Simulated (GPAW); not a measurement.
# O K-edge XANES of LiMnO2 (C2/m)

What does one-electron theory with a core hole give for the O K edge of LiMnO2 (C2/m)?

Program: GPAW 26.7.0. Level of theory: X-ray absorption from dipole matrix elements to empty bands, plane-wave PAW LDA+U. Results are calculated unless marked as measured.

## (1) Set-up

It takes space group C2/m (No. 12, monoclinic). Conventional cell: a = 5.441 Å, b = 2.810 Å, c = 5.358 Å, α = 90.00°, β = 116.23°, γ = 90.00°. Mn has 6 O at 1.92 to 2.33 Å nearest. O has 3 Mn at 1.92 to 2.33 Å and 3 Li at 2.09 to 2.26 Å nearest. Nearest to Li lie 6 O at 2.09 to 2.26 Å. Farther neighbours and most contacts between anions are not listed.

Structure file:

```
Mn O Li
1.0
     5.44074    0.00000    0.00000
     0.35268    1.40494    4.80626
     0.35268   -1.40494    4.80626
Mn O Li
2 4 2
Cartesian
  0.0000 0.0000 0.0000
  3.0731 0.0000 4.8063
  5.1153 0.0000 3.6827
  2.7476 0.0000 8.4890
  3.3985 0.0000 1.1235
  1.0308 0.0000 5.9298
  1.5365 0.0000 2.4031
  4.6096 0.0000 7.2094
```

## (2) The field without a hole

A plain self-consistent run shows whether there is a gap and which moments survive; both decide the set-up of the core-hole run.

scf.py

```python
import numpy as np
from ase import Atoms
from ase.parallel import parprint, paropen
from gpaw import GPAW, PW, FermiDirac, Mixer, MixerDif, setup_paths
from gpaw.test import gen
setup_paths.insert(0, '.')
gen('O', name='nch1s', xcname='LDA', corehole=(1, 0, 0), write_xml=True)
from gpaw.mpi import world
world.barrier()

atoms = Atoms('Mn2O4Li2',
    cell=[[5.4407413, 0, 0],
     [0.35268205, 1.40493724, 4.80625565],
     [0.35268205, -1.40493724, 4.80625565]],
    scaled_positions=[[0, 0, 0],
     [0.5, 0.5, 0.5],
     [0.89051023, 0.38311731, 0.38311731],
     [0.39051023, 0.88311731, 0.88311731],
     [0.60948977, 0.11688269, 0.11688269],
     [0.10948977, 0.61688269, 0.61688269],
     [0.25, 0.25, 0.25],
     [0.75, 0.75, 0.75]],
    magmoms=[4.0, -4.0, 0.0, 0.0, 0.0, 0.0, 0.0, 0.0],
    pbc=True)
atoms.calc = calc = GPAW(legacy_gpaw=True, mode=PW(500), xc='LDA', setups={'Mn': ':d,4', 2: 'nch1s'},
    kpts={'size': (4, 8, 8), 'gamma': True}, occupations=FermiDirac(0.05),
    charge=0, mixer=MixerDif(0.05, 8, 50), maxiter=150,
    convergence={'density': 0.0001}, txt='scf.txt')
energy = atoms.get_potential_energy() + calc.get_reference_energy()
ef = calc.get_fermi_level()
out = dict(energy=energy, fermi=ef, forces=atoms.get_forces().tolist(), magmoms=atoms.get_magnetic_moments().tolist())
parprint(f'all-electron energy {energy:.4f} eV, Fermi level {ef:.4f} eV')
ev = np.array([[calc.get_eigenvalues(k, s) for k in range(len(calc.get_ibz_k_points()))] for s in range(calc.get_number_of_spins())])
out['homo'], out['lumo'], out['counts'] = ev[ev < ef].max(), ev[ev > ef].min(), sorted(set((ev < ef).sum((0, 2)).tolist()))
out['filled'] = (ev[:, 0] < ef).sum(1).tolist()
import json
with paropen('out.json', 'w') as f:
    json.dump(out, f)
```

Launch:

```console
OMP_NUM_THREADS=1 mpirun -n 4 gpaw python scf.py
```

Numbers of over 12 decimals in the logs are rounded to 6 here.

Log:

```text
Input parameters:
  convergence: {density: 0.0001}
  kpts: {gamma: True,
         size: (4, 8, 8)}
  maxiter: 150
  mixer: {backend: pulay,
          beta: 0.05,
          method: difference,
          nmaxold: 8,
          weight: 50}
  mode: {ecut: 500.0,
         name: pw}
  occupations: {fixmagmom: False,
                name: fermi-dirac,
                width: 0.05}
  setups: {2: nch1s,
           Mn: :d,4}

Initialize ...

[... PAW data sets ...]

Reference energy: -71421.793813  # eV

Spin-polarized calculation.
Initial magnetic moment: 0.000000

[... convergence settings ...]
Symmetries present (total): 2
  [... symmetry matrices ...]

256 k-points: 4 x 8 x 8 Monkhorst-Pack grid + [1/8,1/16,1/16]
78 k-points in the irreducible part of the Brillouin zone
       k-points in crystal coordinates                weights
   0:     0.00000000    0.00000000    0.00000000          1/256
   1:     0.00000000    0.12500000   -0.12500000          2/256
   2:     0.00000000    0.12500000    0.00000000          4/256
   3:     0.00000000    0.12500000    0.12500000          2/256
   4:     0.00000000    0.25000000   -0.25000000          2/256
   5:     0.00000000    0.25000000   -0.12500000          4/256
   6:     0.00000000    0.25000000    0.00000000          4/256
   7:     0.00000000    0.25000000    0.12500000          4/256
   8:     0.00000000    0.25000000    0.25000000          2/256
   9:     0.00000000    0.37500000   -0.37500000          2/256
          ...
  77:     0.50000000    0.50000000    0.50000000          1/256

Wave functions: Plane wave expansion
  Cutoff energy: 500.000 eV
  Number of coefficients (min, max): 1846, 1882
  Pulay-stress correction: 0.000000 eV/Ang^3 (de/decut=0.000000)
  Using FFTW library
  Wavefunction extrapolation:
    Improved wavefunction reuse through dual PAW basis

Occupation numbers: Fermi-Dirac:
  width: 0.0500  # eV

Eigensolver
   Davidson(niter=2)

Densities:
  Coarse grid: 30*27*27 grid
  Fine grid: 60*54*54 grid
  Total Charge: 0.000000

Density mixing:
  Method: difference
  Backend: pulay
  Linear mixing parameter: 0.05
  old densities: 8
  Width of damping distribution: 1.1
  Damping of long wavelength oscillations: 50

[... Hamiltonian set-up ...]
Number of atoms: 8
Number of atomic orbitals: 50
Number of bands in calculation: 38
Number of valence electrons: 56
Bands to converge: occupied

... initialized

Initializing position-dependent things.

Density initialized from atomic densities
Creating initial wave functions:
  38 bands from LCAO basis set

             O

                  Li
         O

              Mn
                   O

           Li
               O

       Mn

Atomic positions and initial magnetic moments

Positions:
   0 Mn     0.000000    0.000000    0.000000    ( 0.0000,  0.0000,  4.0000)
   1 Mn     3.073053    0.000000    4.806256    ( 0.0000,  0.0000, -4.0000)
   2 O      5.115273    0.000000    3.682719    ( 0.0000,  0.0000,  0.0000)
   3 O      2.747584   -0.000000    8.488975    ( 0.0000,  0.0000,  0.0000)
   4 O      3.398521   -0.000000    1.123536    ( 0.0000,  0.0000,  0.0000)
   5 O      1.030832    0.000000    5.929792    ( 0.0000,  0.0000,  0.0000)
   6 Li     1.536526    0.000000    2.403128    ( 0.0000,  0.0000,  0.0000)
   7 Li     4.609579    0.000000    7.209383    ( 0.0000,  0.0000,  0.0000)

Unit cell:
           periodic     x           y           z      points  spacing
  1. axis:    yes    5.440741    0.000000    0.000000    30     0.1809
  2. axis:    yes    0.352682    1.404937    4.806256    27     0.0999
  3. axis:    yes    0.352682   -1.404937    4.806256    27     0.0999

  Lengths:   5.440741   5.019793   5.019793
  Angles:   32.506025  85.971178  85.971178

Effective grid spacing dv^(1/3) = 0.1498

iter:   1   -62.234177                   +0.0000
iter:   2   -62.089848   -0.79  -1.06    +0.0000
iter:   3   -59.543963   -0.55  -1.11    +0.0000
iter:   4   -59.550801   -2.04  -1.43    +0.0000
iter:   5   -61.847464   -0.97  -1.43    +0.0000
iter:   6   -59.488947   -0.89  -1.37    +0.0000
iter:   7   -59.499270   -2.06  -2.00    +0.0000
iter:   8   -59.501519c  -1.97  -2.00    +0.0000
iter:   9   -59.436192   -2.67  -2.20    +0.0000
iter:  10   -59.436607   -3.96  -3.04    +0.0000
iter:  11   -59.436395c  -4.54  -3.10    -0.0000
iter:  12   -59.436564c  -5.08  -3.58    -0.0000
iter:  13   -59.436572c  -5.11  -3.55    -0.0000
iter:  14   -59.436526c  -5.82  -3.53    -0.0000
iter:  15   -59.436532c  -6.45  -4.49c   -0.0000
iter:  16   -59.436528c  -7.34  -4.34c   -0.0000
iter:  17   -59.436528c  -7.52c -4.69c   +0.0000

Converged after 17 iterations.

Dipole moment: (0.000000, 0.000000, -0.000000) |e|*Ang

Total magnetic moment: (0.000000, 0.000000, 0.000000)
Local magnetic moments:
   0 Mn ( 0.000000,  0.000000,  3.714710)
   1 Mn ( 0.000000,  0.000000, -3.714710)
   2 O  ( 0.000000,  0.000000, -0.033400)
   3 O  ( 0.000000,  0.000000,  0.033401)
   4 O  ( 0.000000,  0.000000,  0.033401)
   5 O  ( 0.000000,  0.000000, -0.033400)
   6 Li ( 0.000000,  0.000000,  0.000000)
   7 Li ( 0.000000,  0.000000,  0.000000)

Energy contributions relative to reference atoms: (reference = -71421.793813)

Kinetic:        +57.901042
Potential:      -53.403467
External:        +0.000000
XC:             -64.065784
Entropy (-ST):   -0.000000
Local:           +0.131681
SIC:             +0.000000
--------------------------
Free energy:    -59.436528
Extrapolated:   -59.436528

Spin contamination: 4.008513 electrons
Showing only first 2 kpts
                      Up                     Down
 Kpt  Band  Eigenvalues  Occupancy  Eigenvalues  Occupancy
  0    26      3.60749    1.00000      3.60749    1.00000
  0    27      4.47418    1.00000      4.47432    1.00000
  0    28      7.46153    0.00000      7.46162    0.00000
  0    29      7.93561    0.00000      7.93534    0.00000

  1    26      3.74046    1.00000      3.74045    1.00000
  1    27      4.22918    1.00000      4.22935    1.00000
  1    28      6.99494    0.00000      6.99511    0.00000
  1    29      8.76130    0.00000      8.76102    0.00000

Fermi level: 5.70476

Gap: 2.093 eV
Transition (v -> c):
  (s=1, k=20, n=27, [0.00, 0.50, 0.50]) -> (s=0, k=9, n=28, [0.00, 0.38, -0.38])
Direct/indirect transitions are different
Direct gap: 2.349 eV
Transition at: (s=1->0, k=9, n=27, [0.00, 0.38, -0.38])

Forces in eV/Ang:
  0 Mn    0.00000    0.00000    0.00000
  1 Mn    0.00000    0.00000    0.00000
  2 O    -0.01566    0.00000    0.17503
  3 O    -0.01556    0.00000    0.17510
  4 O     0.01556    0.00000   -0.17510
  5 O     0.01566    0.00000   -0.17503
  6 Li   -0.00001    0.00000   -0.00003
  7 Li    0.00001    0.00000    0.00003
Scalar-relativistic atomic LDA calculation for O (Oxygen, Z=8)
Core hole in 1s state (1s occupation: 2.0)
300 radial gridpoints.
|------------------------------------------------|
|------------------------------------------------|
[... the atom generator's iteration count ...]

Energy contributions:
-------------------------
Kinetic:      +74.266897
XC:            -7.772280
Potential:   -141.018865
-------------------------
Total:        -74.524248

state      eigenvalue         ekin         rmax
-----------------------------------------------
1s^2.0 :   -18.772897    28.821965        0.130
2s^2.0 :    -0.872866     3.204810        0.874
2p^4.0 :    -0.337925     2.553337        0.813
-----------------------------------------------
(units: Bohr and Hartree)

Generating PAW setup
Kinetic energy of the core from tauc = 57.689706
Cutoffs:
rc(s)=1.300
rc(p)=1.130
rc(d)=1.170
rc(vbar)=1.300
rc(comp)=1.260
rc(nct)=1.300

Kinetic energy of the core states: 57.643930
Charge: 0.0
Core electrons: 2.0
Valence electrons: 6.0
Pseudo-core charge: 0.000776
Shape function alpha=6.299
Pseudo-electron charge 5.666261
state    eigenvalue         norm
--------------------------------
2s(2) :    -0.872866     1.079797
*s    :     0.127134
2p(4) :    -0.337925     0.876472
*p    :     0.662075
*d    :     0.000000
--------------------------------

Diagonalizing with gridspacing h=0.050

state   all-electron     PAW
-------------------------------
2s:      -0.872866    -0.873954
2p:      -0.337925    -0.341740
*d:                    0.050276
*f:                    0.077289
-------------------------------
all-electron energy -71481.2303 eV, Fermi level 5.7048 eV
```

It took 3.4 min on 4 MPI ranks of Arm Neoverse N1, shared host; peak memory 0.37 GiB.

The mesh shows a gap of 2.09 eV, so the hole is first treated in a charged cell, without the excited electron.

Site moments (μB): 3.71, -3.71, -0.03, 0.03, 0.03, -0.03, 0.00, 0.00.

## (3) Spectrum without a core hole, O atom 3

This cheap baseline ignores the attraction of the hole: it shows the absorber's empty states as they are in the ground state. The data set with a hole of occupation 0 only carries the core orbital.

The absorber has 2 Mn at 1.92 Å, 2 Li at 2.09 Å, 1 Li at 2.26 Å and 1 Mn at 2.33 Å (distorted octahedral, site symmetry m).

xas.py

```python
import numpy as np
from ase import Atoms
from ase.parallel import parprint, paropen
from gpaw import GPAW, PW, FermiDirac, Mixer, MixerDif, setup_paths
from gpaw.test import gen
setup_paths.insert(0, '.')
gen('O', name='nch1s', xcname='LDA', corehole=(1, 0, 0), write_xml=True)
from gpaw.mpi import world
world.barrier()

atoms = Atoms('Mn2O4Li2',
    cell=[[5.4407413, 0, 0],
     [0.35268205, 1.40493724, 4.80625565],
     [0.35268205, -1.40493724, 4.80625565]],
    scaled_positions=[[0, 0, 0],
     [0.5, 0.5, 0.5],
     [0.89051023, 0.38311731, 0.38311731],
     [0.39051023, 0.88311731, 0.88311731],
     [0.60948977, 0.11688269, 0.11688269],
     [0.10948977, 0.61688269, 0.61688269],
     [0.25, 0.25, 0.25],
     [0.75, 0.75, 0.75]],
    magmoms=[4.0, -4.0, 0.0, 0.0, 0.0, 0.0, 0.0, 0.0],
    pbc=True)
atoms.calc = calc = GPAW(legacy_gpaw=True, mode=PW(500), xc='LDA', setups={'Mn': ':d,4', 2: 'nch1s'},
    kpts={'size': (4, 8, 8), 'gamma': True}, occupations=FermiDirac(0.02),
    charge=0, mixer=MixerDif(0.05, 8, 50), maxiter=150,
    convergence={'density': 0.0001}, txt='scf.txt')
energy = atoms.get_potential_energy() + calc.get_reference_energy()
ef = calc.get_fermi_level()
out = dict(energy=energy, fermi=ef, forces=atoms.get_forces().tolist(), magmoms=atoms.get_magnetic_moments().tolist())
parprint(f'all-electron energy {energy:.4f} eV, Fermi level {ef:.4f} eV')
ev = np.array([[calc.get_eigenvalues(k, s) for k in range(len(calc.get_ibz_k_points()))] for s in range(calc.get_number_of_spins())])
out['homo'], out['lumo'], out['counts'] = ev[ev < ef].max(), ev[ev > ef].min(), sorted(set((ev < ef).sum((0, 2)).tolist()))
out['filled'] = (ev[:, 0] < ef).sum(1).tolist()

from ase.units import Ha
from gpaw.xas import dipole_matrix_elements
nb = int(calc.get_number_of_electrons() / 2) + 57
top, nb = nb, nb + 8 + nb // 12
nscf = calc.fixed_density(kpts={'size': (3, 6, 6), 'gamma': True}, nbands=nb,
    convergence={'bands': top, 'eigenstates': 1e-5}, maxiter=60, txt='nscf.txt')
cell = atoms.cell.array
ops = [cell.T @ U.T @ np.linalg.inv(cell.T) for U in nscf.wfs.kd.symmetry.op_scc]
filled = [28, 28]  # bands filled in the ground state, by spin
E = np.arange(-25, 34, 0.1)
fwhm = np.interp(E, [4, 25], [0.9, 3.5])
Y, X, zero, highest = 0, 0, 1e9, 1e9
for spin in range(nscf.get_number_of_spins()):
    wfs = nscf.wfs
    A = dipole_matrix_elements(wfs.setups[2])
    eps = np.zeros((wfs.kd.nibzkpts, nb))
    d = np.zeros((3, A.shape[1], wfs.kd.nibzkpts, nb), complex)
    for kpt in wfs.kpt_u:
        if kpt.s == spin and 2 in kpt.P_ani:
            eps[kpt.k] = kpt.eps_n * Ha
            d[:, :, kpt.k] = (kpt.weight * wfs.nspins / 2) ** 0.5 * np.inner(A, kpt.P_ani[2])
    world.sum(eps)
    world.sum(d)
    T = np.einsum('amkn,bmkn->abkn', d, d.conj()).real
    T = sum(np.einsum('ai,ijkn,bj->abkn', R, T, R) for R in ops) / len(ops)
    empty = np.ones_like(eps, bool) & (np.arange(nb) >= filled[spin])
    zero, highest = min(zero, eps[empty].min()), min(highest, eps[:, top - 1].min())
    lines = [(eps, T, empty)] if spin == 0 else lines + [(eps, T, empty)]
for eps, T, empty in lines:
    f = np.einsum('aakn->akn', T).reshape(3, -1)
    x = eps.ravel() - zero
    w = np.interp(x, E, fwhm) / 2.35482
    g = np.exp(-0.5 * ((E[:, None] - x) / w) ** 2) / (w * (2 * np.pi) ** 0.5)
    Y = Y + (f * empty.ravel()) @ g.T
    X = X + (f * ~empty.ravel()) @ g.T
out.update(E=E.round(2).tolist(), xas=Y.tolist(), xes=X.tolist(), zero=zero, valid=highest - zero, nk=len(eps), nb=nb)
for i in range(0, len(E), 10):
    parprint(f'{E[i]:7.2f}', *(f'{v:10.3e}' for v in Y[:, i]))
import json
with paropen('out.json', 'w') as f:
    json.dump(out, f)
```

Launch:

```console
OMP_NUM_THREADS=1 mpirun -n 4 gpaw python xas.py
```

Log:

```text
Input parameters:
  convergence: {density: 0.0001}
  kpts: {gamma: True,
         size: (4, 8, 8)}
  maxiter: 150
  mixer: {backend: pulay,
          beta: 0.05,
          method: difference,
          nmaxold: 8,
          weight: 50}
  mode: {ecut: 500.0,
         name: pw}
  occupations: {fixmagmom: False,
                name: fermi-dirac,
                width: 0.02}
  setups: {2: nch1s,
           Mn: :d,4}

[...]
2s:      -0.872866    -0.873954
2p:      -0.337925    -0.341740
*d:                    0.050276
*f:                    0.077289
-------------------------------
all-electron energy -71481.2303 eV, Fermi level 5.4614 eV
 -25.00 7.428e-252 4.887e-252 7.484e-252
 -24.00 4.192e-242 2.710e-242 4.205e-242
 -23.00 1.510e-232 9.586e-233 1.504e-232
 -22.00 3.475e-223 2.164e-223 3.424e-223
[...]
32.00  1.688e-04  1.976e-04  1.286e-04
  33.00  1.407e-04  1.667e-04  1.101e-04
[key lines of the parts left out:]
Converged after 17 iterations.
Dipole moment: (0.000000, 0.000000, -0.000000) |e|*Ang
Free energy:    -59.436528
Fermi level: 5.46144
```

It took 5.5 min on 4 MPI ranks; peak memory 0.53 GiB; 22 min of CPU time.

The O K spectrum, O atom 3, no core hole (energy from the lowest empty level; intensity scaled to a mean of 1 over the first 20 eV; polarised curves are means over the symmetry-equivalent atoms):

| E (eV) | isotropic | ε ∥ x | ε ∥ y | ε ∥ z |
| --- | --- | --- | --- | --- |
| -2.00 | 0.00 | 0.00 | 0.00 | 0.00 |
| -1.25 | 0.00 | 0.00 | 0.00 | 0.00 |
| -0.50 | 0.27 | 0.14 | 0.34 | 0.32 |
| 0.25 | 1.33 | 0.59 | 1.89 | 1.50 |
| 1.00 | 0.65 | 0.34 | 1.00 | 0.61 |
| 1.75 | 1.12 | 1.58 | 0.65 | 1.12 |
| 2.50 | 1.39 | 1.94 | 1.09 | 1.15 |
| 3.25 | 0.84 | 0.54 | 1.22 | 0.75 |
| 4.00 | 0.11 | 0.10 | 0.12 | 0.10 |
| 4.75 | 0.26 | 0.31 | 0.24 | 0.24 |
| 5.50 | 0.59 | 0.68 | 0.55 | 0.56 |
| 6.25 | 0.98 | 1.20 | 0.83 | 0.92 |
| 7.00 | 1.17 | 1.42 | 0.90 | 1.18 |
| 7.75 | 1.34 | 1.83 | 0.91 | 1.27 |
| 8.50 | 1.49 | 2.16 | 0.99 | 1.33 |
| 9.25 | 1.73 | 1.99 | 1.50 | 1.71 |
| 10.00 | 2.24 | 1.98 | 2.43 | 2.29 |
| 10.75 | 2.35 | 1.92 | 2.93 | 2.20 |
| 11.50 | 1.90 | 1.54 | 2.52 | 1.65 |
| 12.25 | 1.38 | 1.06 | 1.82 | 1.26 |
| 13.00 | 1.03 | 0.74 | 1.21 | 1.15 |
| 13.75 | 0.85 | 0.59 | 0.77 | 1.19 |
| 14.50 | 0.75 | 0.54 | 0.60 | 1.10 |
| 15.25 | 0.61 | 0.49 | 0.53 | 0.81 |
| 16.00 | 0.51 | 0.43 | 0.52 | 0.57 |
| 16.75 | 0.50 | 0.38 | 0.63 | 0.48 |
| 17.50 | 0.53 | 0.36 | 0.75 | 0.47 |
| 18.25 | 0.50 | 0.33 | 0.73 | 0.46 |
| 19.00 | 0.43 | 0.29 | 0.58 | 0.41 |
| 19.75 | 0.36 | 0.28 | 0.44 | 0.36 |
| 20.50 | 0.34 | 0.30 | 0.39 | 0.33 |
| 21.25 | 0.37 | 0.35 | 0.41 | 0.34 |
| 22.00 | 0.41 | 0.41 | 0.43 | 0.38 |
| 22.75 | 0.44 | 0.47 | 0.42 | 0.41 |
| 23.50 | 0.45 | 0.52 | 0.40 | 0.44 |
| 24.25 | 0.46 | 0.57 | 0.38 | 0.44 |
| 25.00 | 0.48 | 0.62 | 0.36 | 0.46 |
| 25.75 | 0.53 | 0.72 | 0.35 | 0.51 |
| 26.50 | 0.62 | 0.86 | 0.37 | 0.63 |
| 27.25 | 0.75 | 1.02 | 0.43 | 0.81 |
| 28.00 | 0.90 | 1.16 | 0.55 | 0.99 |
| 28.75 | 1.02 | 1.24 | 0.71 | 1.11 |
| 29.50 | 1.08 | 1.23 | 0.90 | 1.12 |
| 30.25 | 1.08 | 1.17 | 1.05 | 1.03 |
| 31.00 | 1.03 | 1.08 | 1.14 | 0.89 |
| 31.75 | 0.95 | 0.97 | 1.12 | 0.75 |

Main maxima below 24 eV (height): 0.3 eV (1.33), 2.3 eV (1.41) and 10.5 eV (2.39). A K edge sees empty p states; the first features are O p mixed into the empty d states of the Mn neighbours, and the broad ones above probably into the cations' higher empty bands.

The same matrix elements for filled bands give the O K emission of O atom 3 (ground-state approximation; energy from the lowest empty level, largest value 1):

| E (eV) | emission |
| --- | --- |
| -24.00 | 0.00 |
| -23.25 | 0.00 |
| -22.50 | 0.00 |
| -21.75 | 0.00 |
| -21.00 | 0.00 |
| -20.25 | 0.00 |
| -19.50 | 0.00 |
| -18.75 | 0.00 |
| -18.00 | 0.00 |
| -17.25 | 0.00 |
| -16.50 | 0.00 |
| -15.75 | 0.00 |
| -15.00 | 0.00 |
| -14.25 | 0.00 |
| -13.50 | 0.00 |
| -12.75 | 0.00 |
| -12.00 | 0.00 |
| -11.25 | 0.00 |
| -10.50 | 0.00 |
| -9.75 | 0.00 |
| -9.00 | 0.06 |
| -8.25 | 0.20 |
| -7.50 | 0.39 |
| -6.75 | 0.63 |
| -6.00 | 0.67 |
| -5.25 | 0.67 |
| -4.50 | 0.93 |
| -3.75 | 0.90 |
| -3.00 | 0.50 |
| -2.25 | 0.22 |
| -1.50 | 0.01 |
| -0.75 | 0.00 |
| 0.00 | 0.00 |
| 0.75 | 0.00 |
| 1.50 | 0.00 |
| 2.25 | 0.00 |
| 3.00 | 0.00 |

Emission maxima: -4.2 eV (1.00).

[end of part 1 of 3]

[Banner, clock and machine lines of the logs are left out without a mark of their own.]

[Logs are printed without paths, hosts, clocks, repeated set-up lines and the standing remarks that a program may print on its own settings, such as how far it seeks lower states.]

[Hosts, paths, dates, database ids (printed as entryN), source tags and the programs' standing remarks are cut or masked in the printed files.]

[Lists of maxima count a maximum above −3 eV only where it reaches 4 % of the highest in the window and stands out from its surroundings by 2 % of it (1.5 % where it reaches 55 %); shoulders and weaker maxima are passed over, and of the rest the first, up to two pre-edge ones and the few strongest are named.]
